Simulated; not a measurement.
# Effective band structure of PrSn3, part 2 of 2

How much of the parent's band structure survives the superstructure in PrSn3? Spin–orbit coupling is left out of the bands unless a step names it.

DFT, LDA+U, plane-wave PAW, default files, scalar-relativistic.

So far: Starting point; Effective bands.

In doubt: a part-filled 4f shell, where there is one, can sit in one of many states, so energies may not be the lowest and differences between runs may mislead; derivatives with an open 4f shell can jump between states, which bears on forces and vibrations.

## Step 2: Effective bands (continued)

The DOS has structure finer than the step of the table below, so its rows give means over 1 eV, whole bins alone (the curve runs from -23.0 to 1.38 eV). Peaks (eV: height): total -21.4: 148; Sn 5p -2.8: 2.77, -1.8: 1.72, -1.1: 1.85, 0.6: 1.53; Sn 5s -9.1: 0.778, -7.4: 2.33, -1.1: 0.429; Pr 5d -2.6: 1.08, -1.8: 0.906, -1.1: 0.817, 0.6: 0.806; Pr 4f -4.6: 8.27.

* holds the states left over by the projection beside any projected weight of its own. The DOS by E, zero at the Fermi level; means over each step; 7 of 9 lines; values in states/eV/cell:

```tsv
E (eV)	total	Sn 5p	Sn 5s	Pr 5d	Pr 4f	Pr 6s	Pr 6p*
-22	4.03	0.00403	0.00104	0.00334	4.2e-4	7.3e-4	0
-21	26.0	0.0226	0.00482	0.0204	0.00247	0.00321	0
-20	0	0	0	0	0	0	0
-19	3.39	0.0786	0.0167	0.00379	1.8e-4	0.00244	0
-18	2.61	0.0629	0.0119	0.00307	1.4e-4	0.00218	0
-17	0	0	0	0	0	0	0
-16	0	0	0	0	0	0	0
-15	0	0	0	0	0	0	0
-14	0	0	0	0	0	0	0
-13	0	0	0	0	0	0	0
-12	0	0	0	0	0	0	0
-11	0.0380	0.00186	0.0215	8.1e-5	0	0.0143	2.1e-4
-10	0.551	0.0918	0.321	0.0149	2.2e-4	0.113	0.00976
-9	1.11	0.263	0.650	0.116	9.8e-4	0.0496	0.0268
-8	1.12	0.244	0.653	0.147	0.00795	0.0468	0.0180
-7	2.04	0.328	1.31	0.305	0.0384	0.0209	0.0286
-6	1.03	0.131	0.661	0.161	0.0670	0.00339	0.00709
-5	1.95	0.0737	0.112	0.0311	1.72	0.00519	0.0103
-4	1.20	0.751	0.0830	0.145	0.153	0.0562	0.0148
-3	2.85	2.00	0.118	0.619	0.0214	0.0410	0.0529
-2	2.47	1.47	0.183	0.727	0.0284	0.0208	0.0348
-1	1.69	0.980	0.212	0.415	0.0352	0.0178	0.0243
0	2.20	1.20	0.229	0.549	0.138	0.0305	0.0476
```

Simulated valence spectra by photon energy, shown to 13 eV, since a deeper line would dwarf them at some energies; the 100 % can be that line's tail at the edge; this run's widths, added to any smearing of the DOS itself: Gaussian 0.1 eV, Lorentzian 0.1 eV plus 0.03 an eV of depth. Table of intensity by binding energy, zero at the Fermi level; values in % of the maximum within 13 eV:

```tsv
binding energy (eV)	21.2 eV	150 eV	250 eV	1486.7 eV	8047.8 eV
-1	1.05	0.109	0.170	1.12	1.29
0	33.7	2.00	2.43	14.7	26.0
1	66.2	2.37	3.17	26.8	50.3
2	75.9	1.97	2.85	27.5	47.4
3	74.4	2.21	3.09	28.8	50.6
4	30.7	6.28	6.69	18.5	26.9
5	11.7	16.2	16.3	19.5	12.0
6	14.8	3.67	4.06	17.7	46.8
7	23.7	2.78	3.40	26.4	79.5
8	13.7	1.24	1.66	15.5	45.1
9	12.2	1.07	1.50	15.8	47.1
10	3.44	0.572	0.879	9.01	24.9
11	0.671	0.176	0.423	4.15	5.83
12	-	0.128	0.415	4.22	4.05
```

Maxima picked by a test of local sharpness, so broad peaks and shoulders can be missing; peaks within 0.45 eV of a curve's cut are left out. Valence peaks, by row:

```tsv
photon energy (eV)	binding energy (eV)	height (% of the maximum within 13 eV)	main shell	its share (%)
21.2	8.6	13.74	Pr 5d	66.9
21.2	7.35	27.61	Pr 5d	71.57
21.2	4.65	56.83	Pr 4f	83.86
21.2	2.6	100	Pr 5d	57.87
21.2	1.85	79.63	Pr 5d	62.1
21.2	1.1	74.16	Pr 5d	58.9
21.2	0.15	53.63	Pr 5d	57.46
150	21.4	29.02	Sn 4d	99.1
150	19	5.028	Pr 5p	83.87
150	18.45	4.838	Pr 5p	88.17
150	4.65	100	Pr 4f	99.75
250	21.4	194.2	Sn 4d	99.81
250	19.05	12	Pr 5p	55.76
250	5.8	4.334	Pr 4f	72.98
250	4.65	100	Pr 4f	99.53
1487	21.4	2036	Sn 4d	99.73
1487	19.05	176.1	Pr 5p	68.37
1487	18.45	159.3	Pr 5p	77.11
1487	9.05	15.88	Sn 5s	61.51
1487	7.4	32.16	Sn 5s	68.17
1487	4.65	100	Pr 4f	93.97
1487	2.65	34.94	Sn 5p	56.14
1487	1.85	29.37	Sn 5p	46.34
1487	1.1	30.01	Sn 5p	45.59
1487	0.15	22.43	Sn 5p	44.47
8048	21.4	894.2	Sn 4d	98.39
8048	19	359.4	Pr 5p	92.93
8048	18.45	356	Pr 5p	94.9
8048	9.05	47.41	Sn 5s	83.06
8048	7.4	100	Sn 5s	88.36
8048	4.65	21.79	Pr 4f	40.64
8048	2.75	58.34	Sn 5p	72.55
8048	1.85	51.87	Sn 5p	54.97
8048	1.1	57.12	Sn 5p	50.18
8048	0.15	39.81	Sn 5p	52.5
```

Sums over each group's atoms; left-over states aren't shared out by site. Site centres, by row:

```tsv
group	element	shell	occupied states	centre of occupied part (eV)	centre up to the window's top (eV)
Pr1	Pr	6s	0.4106	-7.006	-6.042
Pr1	Pr	5p	5.811	-18.74	-18.74
Pr1	Pr	5d	2.951	-3.58	-2.296
Pr1	Pr	4f	2.116	-4.563	-1.155
Sn2	Sn	5s	4.455	-6.779	-6.167
Sn2	Sn	5p	7.039	-3.523	-2.639
Sn2	Sn	4d	29.97	-21.37	-21.36
```

Window up to 1.4 eV. Shell moments, by row:

```tsv
element	shell	occupied states an atom	centre of occupied part (eV)	rms width of occupied part (eV)	centre up to the window's top (eV)	rms width up to the window's top (eV)
Pr	6s	0.4106	-7.006	3.8	-6.042	4.391
Pr	5p	5.811	-18.74	0.4172	-18.74	0.4172
Pr	6p*	0.2462	-4.425	3.028	-2.682	3.529
Pr	5d	2.951	-3.58	3.091	-2.296	3.299
Pr	4f	2.116	-4.563	1.164	-1.155	2.944
Sn	5s	1.485	-6.779	2.67	-6.167	3.284
Sn	5p	2.346	-3.523	3.353	-2.639	3.45
Sn	4d	9.99	-21.37	0.5965	-21.36	0.7
```

Spin density in the ac plane at fractional y = 0.000, with atoms of Pr and Sn within 0.2 Å of it.

Values in e/Å³, 14 rows by 14 columns, each cell a mean:
```
2.2 1.2 0.3 0.0 0.0 0.0 0.0 0.0 0.0 0.0 0.0 0.1 0.6 1.7
0.4 0.3 0.1 0.0 0.0 0.0 0.0 0.0 0.0 0.0 0.0 0.1 0.2 0.3
0.0 0.0 0.0 0.0 0.0 0.0 0.0 0.0 0.0 0.0 0.0 0.0 0.0 0.0
0.0 0.0 0.0 0.0 0.0 0.0 0.0 0.0 0.0 0.0 0.0 0.0 0.0 0.0
0.0 0.0 0.0 0.0 0.0 0.0 0.0 0.0 0.0 0.0 0.0 0.0 0.0 0.0
0.0 0.0 0.0 0.0 0.0 0.0 0.0 0.0 0.0 0.0 0.0 0.0 0.0 0.0
0.0 0.0 0.0 0.0 0.0 0.0 0.0 0.0 0.0 0.0 0.0 0.0 0.0 0.0
0.0 0.0 0.0 0.0 0.0 0.0 0.0 0.0 0.0 0.0 0.0 0.0 0.0 0.0
0.0 0.0 0.0 0.0 0.0 0.0 0.0 0.0 0.0 0.0 0.0 0.0 0.0 0.0
0.0 0.0 0.0 0.0 0.0 0.0 0.0 0.0 0.0 0.0 0.0 0.0 0.0 0.0
0.0 0.0 0.0 0.0 0.0 0.0 0.0 0.0 0.0 0.0 0.0 0.0 0.0 0.0
0.1 0.1 0.1 0.0 0.0 0.0 0.0 0.0 0.0 0.0 0.0 0.0 0.1 0.1
1.4 0.8 0.2 0.0 0.0 0.0 0.0 0.0 0.0 0.0 0.0 0.1 0.4 1.0
3.1 1.6 0.3 0.0 0.0 0.0 0.0 0.0 0.0 0.0 0.0 0.0 0.7 2.3
```
Columns run along a (4.7 Å), rows up along c (4.7 Å). Atoms in or near the plane, at fractional coordinates: Pr at (0.00, 0.00), Sn at (0.50, 0.50).

Valence density in the ac plane at fractional y = 0.000, with atoms of Pr and Sn within 0.2 Å of it. It is the smooth field of the valence electrons, not physical close to the nuclei.

Ten steps, logarithmic in the rise over the least value, from '_' (0 e/Å³) to '@' (14 e/Å³), each cell a mean:
```
++**++--____________..==****
**++==::____________..--++++
==--::..____......__....--==
............::::::..........
______..::--++++==--..______
______..--++##%%##==::..____
______..--**@@@@%%++::..____
______..--**%%@@##++::..____
______..::==****++--..______
..____....::------::..______
--::....................::--
++++--..____________..::==++
****++::____________..==++**
==**++--____________..==**++
```
Columns run along a (4.7 Å), rows up along c (4.7 Å). Atoms in or near the plane, at fractional coordinates: Pr at (0.00, 0.00), Sn at (0.50, 0.50).

ELF in the ac plane at fractional y = 0.000, with atoms of Pr and Sn within 0.2 Å of it. It is the smooth field of the valence electrons, not physical close to the nuclei.

Ten even steps from '0' (0.00) to '9' (0.86), each cell a mean:
```
69951112102798
99941233311699
87522445432367
22124444443212
01244432344310
12354210134431
12443100024532
12454200134531
01344321244421
11134443444211
54323444542235
99731344321589
89951122212799
48951011102796
```
Columns run along a (4.7 Å), rows up along c (4.7 Å). Atoms in or near the plane, at fractional coordinates: Pr at (0.00, 0.00), Sn at (0.50, 0.50).

The spectra weight each projected shell by its atomic cross section (Dirac–Hartree–Slater) and angular factor, for unpolarised light with the analyser at 90° from the beam. Broadening, on top of any smearing of the DOS itself: a Gaussian of 0.1 eV and a Lorentzian of 0.1 eV plus 0.03 times the binding energy (full widths), Fermi edge at 300 K. Curves are cut 10 eV under the photon energy, above any shell that the free atom's threshold puts out of reach, or at the lower edge of the window: 11.2 eV at 21.2 eV, 23.1 eV at 150 eV, 23.1 eV at 250 eV, 23.1 eV at 1486.7 eV and 23.1 eV at 8047.8 eV. A star in tables and legends marks shells that hold the states left over by the projection (0.2 % of the filled ones), a stand-in for orbitals that the files don't project on. Dipole terms alone, which is rough above 3 keV; no background, satellites or final-state effects.

Share of each shell in the spectrum's area (%), by photon energy:

```tsv
shell	21.2 eV	150 eV	250 eV	1486.7 eV	8047.8 eV
Pr 5p	0.0	7.1	3.9	7.5	28.4
Pr 5d	54.0	0.5	0.7	1.2	1.2
Pr 4f	7.5	52.1	17.6	1.8	0.2
Sn 5s	0.2	5.1	2.1	2.4	13.3
Sn 5p	38.1	2.4	1.3	2.2	6.3
Sn 4d	0.0	32.6	74.4	84.8	50.3
```

States with weight above 0.08 nearest the zero at Γ of the zone, within the window kept, -9.0 to 1.7 eV (levels that the program groups as degenerate share a row):

```tsv
E (eV)	weight, total	spin
-4.76	0.46	up
0.69	0.15	up
1.07	0.18	up
1.08	0.37	up
1.32	0.35	down
1.39	0.52	up
1.40	0.17	down
1.59	0.27	up
```

States with weight above 0.08 nearest the zero at X of the zone, within the window kept, -9.0 to 1.7 eV (levels that the program groups as degenerate share a row):

```tsv
E (eV)	weight, total	spin
-2.79	0.09	down
0.69	0.34	up
1.07	0.09	up
1.08	0.73	up
1.25	0.44	down
1.32	0.74	down
1.39	0.49	up
1.40	0.08	down
1.41	0.51	down
1.59	0.24	up
```

States with weight above 0.08 nearest the zero at U of the zone, within the window kept, -9.0 to 1.7 eV (levels that the program groups as degenerate share a row):

```tsv
E (eV)	weight, total	spin
-2.31	0.60	down
0.40	0.31	up
0.45	0.31	down
1.25	0.23	up
1.33	0.22	up
1.36	0.24	up
1.43	0.20	up
1.45	0.13	down
1.52	0.21	up
1.65	0.28	up
```

States with weight above 0.08 nearest the zero at K of the zone, within the window kept, -9.0 to 1.7 eV (levels that the program groups as degenerate share a row):

```tsv
E (eV)	weight, total	spin
-2.31	0.60	down
0.40	0.31	up
0.45	0.31	down
1.25	0.23	up
1.33	0.22	up
1.36	0.24	up
1.43	0.20	up
1.45	0.13	down
1.52	0.21	up
1.65	0.28	up
```

At the Fermi level the DOS is 2.58 states/eV a cell, and on the broadened curves Sn 5p holds 56 % of the total there.

## Step 3: Other settings

This step: DFT, LDA+U, plane-wave PAW, default files, scalar-relativistic; changed: scf.occupations.method = "tetrahedron_uncorrected", scf.lower_state_search = "full", scf.convergence.dr2_threshold = 0.0001.

Other settings are tried.

The input, input.yaml:

```yaml
crystal:
  lattice:
    - [4.716, 0.0, 0.0]
    - [0.0, 4.716, 0.0]
    - [0.0, 0.0, 4.716]
  atoms:
    - { symbol: Pr, position: [0.0, 0.0, 0.0], spin: 2.0 }
    - { symbol: Sn, position: [0.5, 0.5, 0.0] }
    - { symbol: Sn, position: [0.5, 0.0, 0.5] }
    - { symbol: Sn, position: [0.0, 0.5, 0.5] }
magnetization:
  spin_polarized: true
kpoints:
  mp_grid: { grid: [8, 8, 8] }
scf:
  occupations: { method: tetrahedron_uncorrected }
  n_extra_bands: 10
  lower_state_search: full
  convergence: { dr2_threshold: 0.0001 }
hamiltonian:
  xc: lda
  pseudopotentials: { kind: paw }
  hubbard: [{ species: Pr, l: f, u_eff: 6 }]
output:
  forces: true
  stress: true
  eigenstates:
    kpoints:
      - [0.0, 0.0, 0.0]
      - [0.0, 0.25, 0.0]
      - [0.0, 0.5, 0.0]
      - [0.0, -0.25, 0.0]
      - [0.125, 0.0, 0.125]
      - [0.25, 0.0, 0.25]
      # [... 10 more points ...]
      - [0.5, 0.0, 0.0]
      - [0.25, 0.0, 0.0]
    e_range: [-9.0, 4.0]
    unfold: { supercell_matrix: [[-1, 1, 1], [1, -1, 1], [1, 1, -1]] }
```

Run with:

```
$ dft run input.yaml --threads 4 --pin off --max-ram 8192MiB --backend cpu --events-out ev --progress --plain --runs-dir out
```

Numbers of over 12 decimals in the logs are rounded to 6 here.

The log of the run:

```text
Warning: scf.convergence.dr2_threshold = 1e-4 eV is looser than this run's default, which is 1e-7 eV or tighter. The error in the forces grows as the threshold's square root, so leave the key out unless less accurate forces are enough
Warning: output.stress: scf.convergence.dr2_threshold = 1e-4 eV is looser than the 4e-10 eV advised for a printed stress (1e-10 eV for each atom of the cell: 4). What an SCF threshold leaves in a stress goes as its square root, and in the free energy as the threshold itself, and one threshold admits the most on a small cell: [figures from the program's tests cut] Set scf.convergence.dr2_threshold to 4e-10 eV or tighter. The threshold is an SCF's pass mark: one that does not reach it within its budget of iterations ends unconverged, or closes short of it on a stop that the run arms, and scf.convergence.dr2_threshold's page says what that costs each kind of run
Pr: projections on atomic orbitals take those of the free atom [Kr 4d10] 4f3 5s2 5p6 5d0 6s2, of charge +0.00 (hamiltonian.pseudopotentials.projection_atoms); the dataset's partial waves leave at most 1.4e-3 of an orbital's norm unspanned inside its sphere
Sn: projections on atomic orbitals take those of the free atom [Kr] 4d10 5s2 5p2, of charge +0.00 (hamiltonian.pseudopotentials.projection_atoms); the dataset's partial waves leave at most 5.0e-6 of an orbital's norm unspanned inside its sphere
scf.n_extra_bands = 10 over 28 filled bands (N_el = 55.0): the run solves 38 bands
the run goes by scf.lower_state_search full: where its kind and settings allow, a search for a lower-energy state can add stability tests and further SCF calculations, which can take many times as long as the SCF (see the manual's entry of the key); standard usually adds fewer, off none
Engine: dft, x86_64-unknown-linux-gnu
Pseudopotentials: kind: paw
Pseudopotential: Pr, paw, valence charge 13, recommended cutoff 420 eV (normal), Pr.paw
Pseudopotential: Sn, paw, valence charge 14, recommended cutoff 420 eV (normal), Sn.paw
Functional definition: SPW92
  exchange = slater_x
  correlation = pw_c
Crystal: 4 atoms, lattice volume = 104.887 Å³
Basis set: ecut = 420 eV, 2103 PW (Γ)
Bands: 38, of which v1, the nominal top of the filled ones, is band 28 counted from 1 (27 counted from 0)
Symmetry: 48 space group operations
Space group: Pm-3m (ITA 221), of the structure as read, at distance tolerance 4.7e-5 Å
Magnetic group: BNS 221.92 (UNI 1594), of the structure as read, at distance tolerance 4.7e-5 Å
k-points: 35 of 512
Non-local potential: Pr, projectors of the file, l = 0: 3, l = 1: 2, l = 2: 2, l = 3: 3
Non-local potential: Sn, projectors of the file, l = 0: 2, l = 1: 2, l = 2: 2, l = 3: 2
[...]
WARN: the run was ended behind the SCF: a stop ahead of an NSCF pass. The result of record stands; what else was asked for is given out only as far as it was finished by then, or is formed of that. The run will not end as completed
SCF converged after 2 iterations
Magnetization: 2.0561 μB (28.5280 up, 26.4720 down)
Absolute magnetization: 2.0994 μB (∫|ρ↑−ρ↓|, with the PAW one-centre terms)
Spin contamination: 0.0981 ħ² per cell (⟨S²⟩ above its minimum at these occupations)
Per-site moments (μB) at R_I (Å): [(2.018284, 1.375570), (-0.00110447, 1.375570), (-0.00681777, 1.375570), (-0.00110447, 1.375570)]
Free energy (F): -24391.539927 eV
Harris-Foulkes:  -24391.539927 eV  (|F-HF|=9.75e-8)
Internal energy: -24391.539561 eV  (E = F + TS)
E sigma→0 (E₀):  -24391.539927 eV
Entropy (-TS):   -0.000366 eV (-0.092 meV/atom)
Fermi energy:    12.602582 eV
--- Per-component energies (eV) ---
  E_band       = -207.685156
  E_kinetic    = 913.671870
  E_local      = -2881.361624  (includes V_loc(G=0)·N_el)
  E_nonlocal   = -24.507409
  E_hartree    = 1700.666965
  E_xc         = -1363.426889
  E_vxc        = -546.448785  (∫ρ·V_xc dr)
  E_hubbard    = 0.389756  (on-site DFT+U / exact-exchange correction)
  E_vhub       = -5.513736  (the Hubbard potential's part of the band-sum identity)
  E_paw        = -17442.775246  (= ΣΔE_a)
  E_vpaw       = -1064.861872  (= ΣTr[D̂ρ^β])
  E_aug_tail   = -0.000002  (compensation charges beyond the density's cutoff)
  E_ewald      = -5296.042169
  E_core_change = 1.845187  (= ΣΔE_core)
  E_smearing   = -0.000366  (= −TS)
  E_closure    = -0.000000  (closes the sum)
  Σ components = -24391.539927   (vs F -24391.539927, Δ=0.00e0)
--- Forces (eV/Å), atoms counted from 1 ---
  atom   1  Pr     0.00000000     0.00000000     0.00000000
  atom   2  Sn     0.00000000     0.00000000    -0.00000000
  atom   3  Sn     0.00000000     0.00000000     0.00000000
  atom   4  Sn     0.00000000     0.00000000     0.00000000
  max |Σ_I F_I| component: 3.12e-29 eV/Å
--- Stress (GPa, compression-positive) ---
       -1.942712       0.000000       0.000000
        0.000000      -1.827426       0.000000
        0.000000       0.000000      -1.942712
  P = ⅓ Tr σ = -1.9043 GPa (-19.043 kbar)
--- Band table (eV; the first three rows and the last of 150) ---
  k-point 0 ↑: bands = [... 24 lower, 9.8038, 9.8038, 9.8053, 13.3245, 13.7099, 13.7182, 13.7182, 14.0448, ... 6 higher]
  k-point 1 ↑: bands = [... 24 lower, 9.7993, 9.8010, 10.1443, 12.9279, 12.9912, 13.1998, 13.7390, 13.8006, ... 6 higher]
  k-point 2 ↑: bands = [... 24 lower, 9.7682, 9.7696, 10.8939, 11.7346, 12.5444, 12.7558, 13.7909, 13.8313, ... 6 higher]
  k-point 74 ↓: bands = [... 24 lower, 9.5563, 9.5722, 14.5904, 14.8354, 15.0082, 15.0082, 15.1767, 15.2412, ... 6 higher]
Occupation matrices written to <dir>
Error: SIGTERM received: cancelled by the caller ahead of an NSCF pass, in an analysis behind the self-consistent cycle: that cycle's result was reported, and what else the deck asks for behind it is given out only as far as it was finished by then, or is formed of that: a new run makes the rest, from the state that this one saved, where it saved one
```

It took 4.6 min on 4 threads of Intel Xeon 6975P-C (Granite Rapids), shared host; peak memory 3 GiB.

The run was cut off at the time limit after its SCF loop had closed; no result of it is taken.

The program's message: “Error: SIGTERM received: cancelled by the caller ahead of an NSCF pass, in an analysis behind the self-consistent cycle: that cycle's result was reported, and what else the deck asks for behind it is …”

## Step 4: Outcome

```yaml
least_gap_of_the_main_run_on_its_meshes_and_path: under 0.05 eV or none
weight_of_the_stored_levels_near_the_edges_6_ev_each_way_at_most_held_by_levels_of_under_half_a_state: 71 %, in 17.7 levels a point
strongest_listed_peak_within_13_ev_of_the_zero_at_1486p7_ev: 4.7 eV binding, mostly Pr 4f
strongest_listed_peak_within_13_ev_of_the_zero_at_21p2_ev: 2.6 eV binding, mostly Pr 5d
pr_4f_centre_of_the_filled_part: -4.56 eV (2.1 states an atom)
```

In words: In PrSn3, 5 % of the unfolded weight of the stored levels near the edges (6 eV each way at most) lies in levels of weight 0.8 or more, which follow one band of the small cell, and 71 % in levels under 0.5; close or degenerate levels can share a band's weight without a visible splitting, and the cell has no clear gap on its mesh. At 21.2 eV the valence spectrum has its highest listed peaks within 10.8 eV at 0.1 eV (Pr 5d), 1.1 eV (Pr 5d), 1.9 eV (Pr 5d), 2.6 eV (Pr 5d) and 4.7 eV (Pr 4f). At 1486.7 eV the valence spectrum has its highest listed peaks within 13 eV at 1.1 eV (mixed, Sn 5p leading), 1.9 eV (mixed, Sn 5p leading), 2.6 eV (Sn 5p), 4.7 eV (Pr 4f) and 7.4 eV (Sn 5s), and the deeper Sn 4d line at 21.4 eV is higher still (without the spin–orbit splitting that a measurement shows). The shell named is the one with most of the intensity, cross sections included, not always the one with most states there. In the main run, from 1486.7 eV towards hard X-rays the Sn 5s share grows by 11 points, as its cross section falls more slowly with photon energy than those of the shells it gains on. The state is magnetic, reached from one typed start; no other magnetic start was tried. Band theory can't give the multiplets or the screened and unscreened peaks that open f shells show in photoemission, so the f part is a rough guide. Spin–orbit coupling is left out, which matters for the heavy atoms here. The small cell is a construct: the lattice that results if the sites told apart by the superstructure are taken as alike. No such crystal need exist. Point labels of the unfolded spectra are those of the small cell's ideal zone; band tables of other cells use their own zones, and a strained cell shifts the points a little. In an ordered cell, fractional weights come from the new period, which folds the small cell's bands onto each other and mixes them.

[Logs are printed without paths, hosts, clocks, repeated set-up lines and the standing remarks that a program may print on its own settings, such as how far it seeks lower states.]

[Hosts, paths, dates, database ids (printed as entryN), source tags and the programs' standing remarks are cut or masked in the printed files.]

[Maps of the electrostatic potential energy from the program leave out the sawtooth potential of an applied field or a dipole correction, so their vacuum need not be flat; work functions include it.]
